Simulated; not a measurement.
# The substitutional impurity B_Ca in CaO (Fm-3m) at charge +1, part 2 of 2

Wanted: the geometry of B_Ca at charge +1 in CaO (Fm-3m), and the states that it brings. We take a cell of 64 host atoms with 1 Ca taken out and 1 B put in.

Plane-wave PAW DFT, PBE; relaxation and single points of a defect supercell at fixed charge in a uniform background.

So far. Step 2 (Relaxation, PBE): Among the atoms that came to bonding distance: O31–B57 1.41 Å (from 2.42); O46–B57 1.41 Å (from 2.42); O61–B57 1.41 Å (from 2.42).

## 3. Single point on the relaxed structure

Level of this step: plane-wave PAW DFT, PBE; single point of a charged defect supercell on the structure relaxed with PBE; PAW set soft_1.

Defect states can disperse in a cell of this size, so the energy is taken again at a 2×2×2 shifted mesh, on the relaxed structure. This run also reports how far each state near the gap is spread.

The sampling is now a 2×2×2 shifted mesh.

qp1.point/input.yaml reads:

```yaml
crystal:
  checkpoint: "../qp1.relax_smeared.run"
  host: checkpoint
total_charge: 1
basis:
  ecutwfc: 420
  xc_grid: 2
hamiltonian:
  xc: pbe
  pseudopotentials: { kind: paw, paw: { folder: soft_1 } }
kpoints:
  mp_grid: { grid: [2, 2, 2], shift: [0.5, 0.5, 0.5] }
scf:
  occupations: { method: fermi_dirac, width: 0.01 }
  max_iter: 100
output:
  forces: true
  eigenvalues: true
  charged_corrections:
    epsilon: 3.79
    static_epsilon: 16.74
    defect_position: [0.5, 0.5, 0.5]
  eigenstates: { localisation: true }
  populations: true
  band_densities: [{ bands: [v1, v1] }, { bands: [c1, c1] }]
  write_density: true
  write_potential: true
  volumetric_format: npy
checkpoint:
  read: "../qp1.relax_smeared.run"
  write: "../qp1.point.run"
  compress: false
  write_wavefunctions: false
  write_every: 100000
```

Started as:

```console
dft run input.yaml --threads 4 --pin off --max-ram 7536MiB --backend cpu --events-out ev --progress --plain --runs-dir out
```

Numbers of over 12 decimals in the logs are rounded to 6 here.

The log of the run:

```text
[...]
Warning: the atoms were moved onto the symmetric positions of the space group found under crystal.symmetry.tolerance 1.0e-5 (fractional; [...]
Warning: at least one further symmetry operation maps every atom of the structure, as the run holds it, onto an atom to within 2.16e-5 (fractional), and is not used: no operation is sought that the atoms, as the run holds them, miss by more than 2.00e-5, [...]
Warning: checkpoint.read: the run can stay near the saved state's solution: 41 site(s) moved relative to the saved geometry (max |Δs| = 5.189e-6 fractional); [...]
crystal.checkpoint: the structure is that of <dir>, a `relax` run, at its step 12: its result, under pbe at a charge of 1 e; 64 atoms read, 0 with a starting moment; crystal.structure_sha256 for this input is
[...]
Crystal: 64 atoms, lattice volume = 901.547 Å³
Basis set: ecut = 420 eV, 17557 PW (Γ), exchange–correlation on 144×144×144 points (8 copies of the dense FFT grid, shifted against one another)
Bands: 316, of which v1, the nominal top of the filled ones, is band 252 counted from 1 (251 counted from 0)
Symmetry: 2 space group operations
[...]
k-points: 3 of 8 (time reversal used)
[...]
iter 1 solved again at ethr=1.36e-5 eV; its pass at ethr=3.10e-3 eV (dr2=6.85e-2 eV) is discarded
[...]
SCF iter   8: F=-74752.826455 eV  HF=-74752.826455 eV  |F-HF|=6.87e-9  |Δ(HF+E_count)|=   1.38e-8  Δρ=1.35e-6  dr2=1.42e-8  ethr=1.98e-11  ⟨swp⟩=5.0  Hψ=5052  notcnv=0
SCF 1 converged in 8 iterations: F = -74752.826455 eV  dr2 = 1.42e-8
[...]
SCF converged after 8 iterations
Free energy (F): -74752.826455 eV
[...]
Internal energy: -74752.826455 eV  (E = F + TS)
E sigma→0 (E₀):  -74752.826455 eV
Fermi energy:    9.342082 eV
[...]
--- Forces (eV/Å), atoms counted from 1 ---
  atom   1  Ca     0.02136333     0.02166762    -0.02136333
  atom   2  Ca     0.01950875    -0.00172118     0.01568086
  [... 28 atoms left out ...]
  atom  31  O     -0.12631127     0.00254274    -0.00267557
  [... 14 atoms left out ...]
  atom  46  O      0.00248089    -0.12570783    -0.00248089
  [... 3 atoms left out ...]
  atom  50  Ca     0.01201466     0.07352048    -0.07288876
  atom  51  Ca     0.07278292     0.01184928    -0.07278292
  [... 1 atom left out ...]
  atom  53  O     -0.03171039    -0.03171419     0.15155131
  [... 3 atoms left out ...]
  atom  57  B      0.04933411     0.04863847    -0.04933411
  [... 2 atoms left out ...]
  atom  60  Ca     0.07288876     0.07352048    -0.01201466
  atom  61  O      0.00267557     0.00254274     0.12631127
  atom  62  O     -0.03163262    -0.15178709     0.03163262
  atom  63  O     -0.15155131    -0.03171419     0.03171039
  [... 1 atom left out ...]
  max |Σ_I F_I| component: 1.79e-5 eV/Å
--- Charged-cell corrections in eV (Makov–Payne, q = +1.000 e, ε = 3.790 of the electrons, 16.740 with the ions) ---
[...]
E_corr1          = +0.557945  (monopole, q²α_M/2εL)
  F Makov-Payne    = n/a  (the rows are of the electrons' constant alone; dft place-levels tells what screens the charge)
[...]
--- Band table (eV) ---
[...]
[... further k-points left out ...]
--- Löwdin populations: 64 sites ---
  site symbol       q [e]
     0     Ca      8.3558
     1     Ca      8.3556
  [... 28 atoms left out ...]
    30      O      6.8513
  [... 14 atoms left out ...]
    45      O      6.8513
  [... 3 atoms left out ...]
    49     Ca      8.3479
    50     Ca      8.3479
  [... 1 atom left out ...]
    52      O      7.3279
  [... 3 atoms left out ...]
    56      B      2.5625
  [... 2 atoms left out ...]
    59     Ca      8.3479
    60      O      6.8513
    61      O      7.3279
    62      O      7.3279
  [... 1 atom left out ...]
  spilling = 0.019076 (of n_electrons = 504.000000)
--- Band densities, each state counted as filled ---
  window                                       electrons  max residual (eV)  cut levels
  bands: [v1, v1]                               2.000000             1.8e-9           1
  bands: [c1, c1]                               2.000000             2.4e-4           0
```

The job ended after 1.8 min (4 threads of Arm Neoverse V1, shared host; peak memory 3.9 GiB; 7.2 min of CPU time).

The column dr2 measures how far the density is from self-consistency, as an energy; F and HF (Harris–Foulkes) agree once it is small.

Under PBE at a 2×2×2 shifted mesh the largest force component on this structure is 0.15 eV/Å, so it isn't at rest in these settings.

States next to the filling edge at the first k-point, on the run's own zero (eigenstates.tsv). The participation number counts the atoms that a state is spread over, of 64; bands count from 0.

```
spin  band  energy (eV)  occupation  participation  largest share on  share
both   246        6.981        2.00           26.3               O22   0.07
both   247        7.003        2.00           14.2               O62   0.17
both   248        7.036        2.00           12.8               O53   0.23
both   249        7.058        2.00           17.8               O62   0.13
both   250        7.159        2.00           26.4               O21   0.06
both   251        7.180        2.00           26.3               O56   0.06
both   252       11.503        0.00           53.6              Ca58   0.03
both   253       11.609        0.00           51.8               Ca4   0.03
both   254       11.634        0.00           53.2              Ca10   0.03
both   255       11.983        0.00           43.6               B57   0.06
both   256       12.027        0.00           53.0              Ca49   0.03
```

Under PBE at the first k-point of a 2×2×2 shifted mesh, the highest filled state is spread over 26 of 64 atoms, and the lowest empty one, 4.32 eV above it, is spread over 54 of 64 atoms.

Valence electrons by atom (Löwdin), nearest atoms first, with the excess over far atoms of the same element, which can also hold differences between inequivalent host sites (the log counts sites from 0):

```
atom  distance from the centre (Å)  electrons  excess
 B57                          1.11      2.563       -
 O61                          1.87      6.851  -0.475
 O31                          1.87      6.851  -0.475
 O46                          1.87      6.851  -0.475
 O62                          2.66      7.328   0.002
 O63                          2.66      7.328   0.002
 O53                          2.67      7.328   0.002
Ca60                          3.32      8.348  -0.008
```

Smooth density of the highest filled band in the ac plane at fractional y = 0.500, through the centre, with atoms of Ca and O within 0.45 Å of it.

Values in units of 1e-2 Å⁻³, 13 rows by 16 columns, each cell a mean:
```
0.0 0.0 0.1 0.7 1.1 0.4 0.1 0.1 0.1 0.0 0.2 1.8 5.7 1.0 0.1 0.1
0.1 0.0 0.0 0.0 0.1 0.1 0.0 0.0 0.0 0.0 0.0 0.2 0.4 0.2 0.0 0.1
1.4 0.1 0.0 0.0 0.0 0.0 0.0 0.0 0.0 0.0 0.0 0.0 0.1 0.0 0.0 0.8
2.1 0.2 0.0 0.0 0.0 0.0 0.0 0.2 0.1 0.0 0.0 0.0 0.1 0.0 0.0 0.9
0.3 0.1 0.0 0.0 0.0 0.0 0.0 0.1 0.1 0.0 0.0 0.1 0.1 0.0 0.0 0.1
0.1 0.0 0.0 0.0 0.1 0.1 0.0 0.0 0.0 0.0 0.1 1.0 2.4 0.6 0.1 0.1
0.1 0.1 0.0 0.0 0.1 0.2 0.0 0.0 0.0 0.0 0.1 1.8 7.3 2.5 0.3 0.1
0.1 0.0 0.0 0.0 0.0 0.0 0.0 0.0 0.0 0.0 0.0 0.3 1.2 0.7 0.1 0.1
0.7 0.1 0.0 0.0 0.0 0.0 0.1 0.3 0.3 0.1 0.0 0.1 0.1 0.0 0.1 0.8
7.2 1.6 0.1 0.1 0.1 0.1 0.5 4.0 4.4 0.7 0.1 0.1 0.1 0.1 0.4 4.1
2.2 1.0 0.1 0.0 0.0 0.0 0.3 2.0 4.3 1.0 0.1 0.1 0.1 0.0 0.1 0.4
0.1 0.1 0.0 0.1 0.1 0.0 0.0 0.2 0.3 0.1 0.1 0.4 0.3 0.1 0.0 0.0
0.1 0.0 0.2 1.3 1.6 0.4 0.0 0.1 0.1 0.1 0.4 4.2 3.8 0.3 0.0 0.1
```
Columns run along a (9.7 Å), rows up along c (9.7 Å). Atoms in or near the plane, at fractional coordinates: Ca at (0.00, 0.00), Ca at (0.26, 0.25), O at (0.01, 0.25), O at (0.25, 0.00), Ca at (0.00, 0.50), Ca at (0.24, 0.76), O at (0.00, 0.75), O at (0.31, 0.51), Ca at (0.50, 0.00), Ca at (0.74, 0.26), O at (0.50, 0.22), O at (0.75, 0.99), Ca at (0.75, 0.74), O at (0.49, 0.69) and more.

Smooth density of the lowest empty band in the ac plane at fractional y = 0.500, through the centre, with atoms of Ca and O within 0.45 Å of it.

Values in units of 1e-3 Å⁻³, 13 rows by 16 columns, each cell a mean:
```
6.3 3.4 0.8 0.9 1.0 0.4 1.3 4.3 4.8 2.9 0.8 1.9 1.3 0.4 1.5 5.1
0.7 2.0 2.0 0.9 1.0 1.7 1.6 1.1 2.0 3.7 3.1 1.1 0.5 1.2 1.6 1.0
1.2 0.7 1.5 4.2 5.4 2.1 1.1 0.6 0.8 2.4 4.0 4.9 4.4 2.2 0.8 1.2
1.6 0.4 2.0 5.3 6.9 1.4 0.4 2.2 2.7 0.8 1.0 6.1 8.6 4.4 0.7 1.3
0.3 1.0 2.0 1.4 0.5 0.5 0.4 0.8 1.4 0.3 0.6 2.0 1.4 2.3 1.6 0.9
3.3 2.2 1.2 0.7 1.3 0.8 0.9 1.9 0.7 0.1 0.2 0.8 1.2 0.6 2.3 5.1
6.5 2.5 1.4 0.6 2.3 2.8 0.5 1.2 0.7 0.2 0.1 0.8 3.2 0.9 1.4 6.7
2.0 3.6 3.6 2.4 0.9 0.5 0.1 0.2 0.3 0.6 0.9 0.7 0.4 0.3 1.0 2.6
0.7 1.3 3.2 4.7 2.0 1.5 0.5 0.2 0.2 0.8 2.1 2.6 2.0 1.3 0.8 1.0
3.6 0.6 0.7 5.0 8.3 3.3 0.6 2.1 2.1 0.6 1.0 5.2 6.1 1.4 0.3 1.5
1.0 0.5 1.5 3.2 5.9 4.1 0.6 1.0 1.4 0.2 1.1 2.4 3.6 3.2 1.7 1.6
1.1 1.8 1.4 0.8 0.6 1.5 1.8 2.6 1.3 1.1 1.0 0.4 0.7 2.1 3.1 2.8
6.8 2.1 0.6 1.4 1.8 0.8 1.3 7.1 6.4 2.5 0.8 1.9 2.3 1.3 2.0 7.0
```
Columns run along a (9.7 Å), rows up along c (9.7 Å). Atoms in or near the plane, at fractional coordinates: Ca at (0.00, 0.00), Ca at (0.26, 0.25), O at (0.01, 0.25), O at (0.25, 0.00), Ca at (0.00, 0.50), Ca at (0.24, 0.76), O at (0.00, 0.75), O at (0.31, 0.51), Ca at (0.50, 0.00), Ca at (0.74, 0.26), O at (0.50, 0.22), O at (0.75, 0.99), Ca at (0.75, 0.74), O at (0.49, 0.69) and more.

Valence density in the ac plane at fractional y = 0.500, through the centre, with atoms of Ca and O within 0.45 Å of it. It is the smooth field of the valence electrons, not physical close to the nuclei.

Ten even steps from '_' (0.0 e/Å³) to '@' (7.1 e/Å³), each cell a mean:
```
**--..____::**##--____..==##**::____..++%%++..____::**
::..________....________..::::________..::..________..
______________________________________________________
____________....______________________________________
--..______--**++::____________________::--::________::
@@==..__..++%%##--______......______..++%%**::____..**
##==..____--**++::____..++##==..____..++%%**::____..++
::..________....______..**%%++..______::--::________..
______________________..::--..________________________
________________....__________________________________
==::__________--++--..________________..::--..____..--
%%++..______..++@@**..________________::##@@==..__--##
##==..________::==--..________________..++##--____::**
::..____________________________________..::..______::
______________________________________________________
______________________________________....____________
==::______..--==::________....______..==++--..______::
@@**..____::##%%++..____::**++..____::##%%**..____..++
##==..____::**##==..____==@@%%::____::++**==..____..==
....________::::..______::==--..______......________..
______________________________________________________
..________________________..__________________________
++::______..::--..______::====..______..::..______..==
%%++..____::%%@@--____..++%%##--____..++%%++..____--##
```
Columns run along a (9.7 Å), rows up along c (9.7 Å). Atoms in or near the plane, at fractional coordinates: Ca at (0.00, 0.00), Ca at (0.26, 0.25), O at (0.01, 0.25), O at (0.25, 0.00), Ca at (0.00, 0.50), Ca at (0.24, 0.76), O at (0.00, 0.75), O at (0.31, 0.51), Ca at (0.50, 0.00), Ca at (0.74, 0.26), O at (0.50, 0.22), O at (0.75, 0.99), Ca at (0.75, 0.74), O at (0.49, 0.69) and more.

From the caveats of place-levels on the PBE run of this state at a 2×2×2 shifted mesh, each cut to its opening words:

- charge +1: it parts from the run at its places by a charge that spreads by about 4.1 Å along one vector (1.7 Å or more is wide), by its potential at epsilon 3.79, taken [...]
- charge +1: the host's ions (past the first shell or, of a walk that freed a part, those that it held) aren't shown at rest: they stand up to 0.158 Å off their sites, 0.61 [...]
- charge +1: the far atoms show a dipole or second moment of the defect's charge, for which the correction takes or leaves out 0.07 eV: further moments aren't read, and the [...]
- charge +1: its sublattices stand up to 0.0108 Å off the host's, which by the two runs' forces adds about +0.01 eV to its energy against the host's, and moves the band [...]
- charge +1: its displacements don't fall off away from the defect: farther atoms stand 0.054 Å off the host's places

## 4. Results

| Property | Result |
| --- | --- |
| charge | +1 |
| total moment | none, the run has no spin polarisation |
| energy gained in the first finished relaxation of this state as set up | 8.48 eV, from the randomly displaced start |
| largest displacement from the ideal sites | 1.11 Å |
| neighbours of B57 | O 1.41, O 1.41, O 1.41, Ca 2.73, Ca 2.73, Ca 2.73 Å |
| move of B57 off its site | 1.11 Å |
| highest filled state at the first k-point | spread over 26 of 64 atoms |
| lowest empty state at the first k-point | 4.32 eV above it, spread over 54 of 64 atoms |

In words: At charge +1 the cell relaxes by 8.48 eV from its start (a figure that depends in part on that start) in its first finished relaxation; after the last one (PBE) atoms stand up to 1.11 Å from the ideal sites; at the first k-point the highest filled state is spread over 26 of 64 atoms and the lowest empty one lies 4.32 eV above it. place-levels (PBE) holds charge +1 at 0 μB. The energy fell by 8.478 eV from the randomly displaced start; against the sites as typed, B57 ends farthest off, by 1.11 Å, once the mean shift is taken out. B57 ends 1.11 Å from where it was put, so the defect's name tells the start alone. Against a neutral run at the same places, place-levels reads the difference in charge as wide (4.13 Å where it is widest against the cell, wide from 1.67 Å); the carrier so read can be that of either run. Keep in mind: PBE makes the gap too small and tends to spread out bound carriers; force components of up to 0.15 eV/Å remain in a run at the final settings.

[Logs are printed without paths, hosts, clocks, repeated set-up lines and the standing remarks that a program may print on its own settings, such as how far it seeks lower states.]

[Hosts, paths, dates, database ids (printed as entryN), source tags and the programs' standing remarks are cut or masked in the printed files.]

[A defect's name tells the site on which it was built; relaxed atoms can leave that site.]

[For some hosts the program warned that the k-mesh of the response run may be too coarse for force constants and the static dielectric constant; such warnings are not shown here.]
